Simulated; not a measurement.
Entries from a set of simulations; values are calculated unless marked as measured.

```cif
data_cahg
_symmetry_space_group_name_H-M 'Pm-3m'
_symmetry_Int_Tables_number 221
_cell_length_a 3.7098
_cell_length_b 3.7098
_cell_length_c 3.7098
_cell_angle_alpha 90.000
_cell_angle_beta 90.000
_cell_angle_gamma 90.000
_cell_volume 51.06
loop_
_atom_site_label
_atom_site_type_symbol
_atom_site_symmetry_multiplicity
_atom_site_Wyckoff_symbol
_atom_site_fract_x
_atom_site_fract_y
_atom_site_fract_z
_atom_site_occupancy
Ca1 Ca 1 a 0.00000 0.00000 0.00000 1
Hg1 Hg 1 b 0.50000 0.50000 0.50000 1
_calc_subject 'Doping CaHg (Pm-3m) with electrons and holes'
_calc_method 'DFT PBEsol, scalar-relativistic, plane waves, PAW; PAW set soft_1'
_calc_program 'unnamed code'
_calc_settings_of_one_run 'cutoff 420 eV, 6×6×6 k-mesh, Methfessel-Paxton occupations, smearing width 0.2 eV, 8×8×8 scattering mesh, 2×2×2 q-mesh, PAW set soft 1'
_calc_cost '9 runs, 2.4 min in all on 4 threads of Intel Xeon Platinum 8488C (Sapphire Rapids), shared host (the runs of this entry)'
_calc_notes 'The resistivity is not converged: the component that moves most changes by 49 % between the two finest meshes at 300 K. No spin–orbit coupling, which matters for Hg. The cell is held at the neutral lattice, and the background stands in for dopants, which would also scatter. In the run quoted no mode is imaginary at the wavevectors of the 2×2×2 mesh; wavevectors off that mesh are interpolated. Only scattering by harmonic phonons counts; impurities, grain boundaries and thermal expansion are left out.'
_calc_run 'PBEsol, q 2×2×2, k 6×6×6, scattering 8×8×8'
_calc_coupling_constant_lambda '0.476'
_calc_log_mean_phonon_energy_omega_log '5.85 meV'
_calc_states_at_the_fermi_level '0.644 states/eV/spin/cell'
_calc_resistivity_at_300_k '22.4 μΩ cm'
_calc_drude_plasma_energy '5.44 eV'
_calc_resistivity_times_mean_free_path '12.3 × 10⁻¹⁶ Ω m²'
_calc_hall_coefficient_at_300_k '2.0 × 10⁻¹¹ m³/C'
_calc_change_between_its_two_finest_scattering_meshes 'λ 36 %, resistivity at 300 K 49 %'
_calc_time_of_that_run '21 s'
_calc_minus_0p4_electrons_a_cell_n_e_f_lambda_rho_300_k '0.727 states/eV a spin, 0.424, 17.9 μΩ cm'
_calc_minus_0p2_electrons_a_cell_n_e_f_lambda_rho_300_k '0.750 states/eV a spin, 0.504, 22.4 μΩ cm'
_calc_minus_0p1_electrons_a_cell_n_e_f_lambda_rho_300_k '0.722 states/eV a spin, 0.513, 23.3 μΩ cm'
_calc_plus_0_electrons_a_cell_n_e_f_lambda_rho_300_k '0.644 states/eV a spin, 0.476, 22.4 μΩ cm'
_calc_plus_0p1_electrons_a_cell_n_e_f_lambda_rho_300_k '0.534 states/eV a spin, 0.411, 20.3 μΩ cm'
_calc_plus_0p2_electrons_a_cell_n_e_f_lambda_rho_300_k '0.401 states/eV a spin, 0.338, 17.3 μΩ cm'
_calc_plus_0p4_electrons_a_cell_n_e_f_lambda_rho_300_k '0.474 states/eV a spin, 0.392, 17.5 μΩ cm'
```

[Logs are printed without paths, hosts, clocks, repeated set-up lines and the standing remarks that a program may print on its own settings, such as how far it seeks lower states.]

[Hosts, paths, dates, database ids (printed as entryN), source tags and the programs' standing remarks are cut or masked in the printed files.]
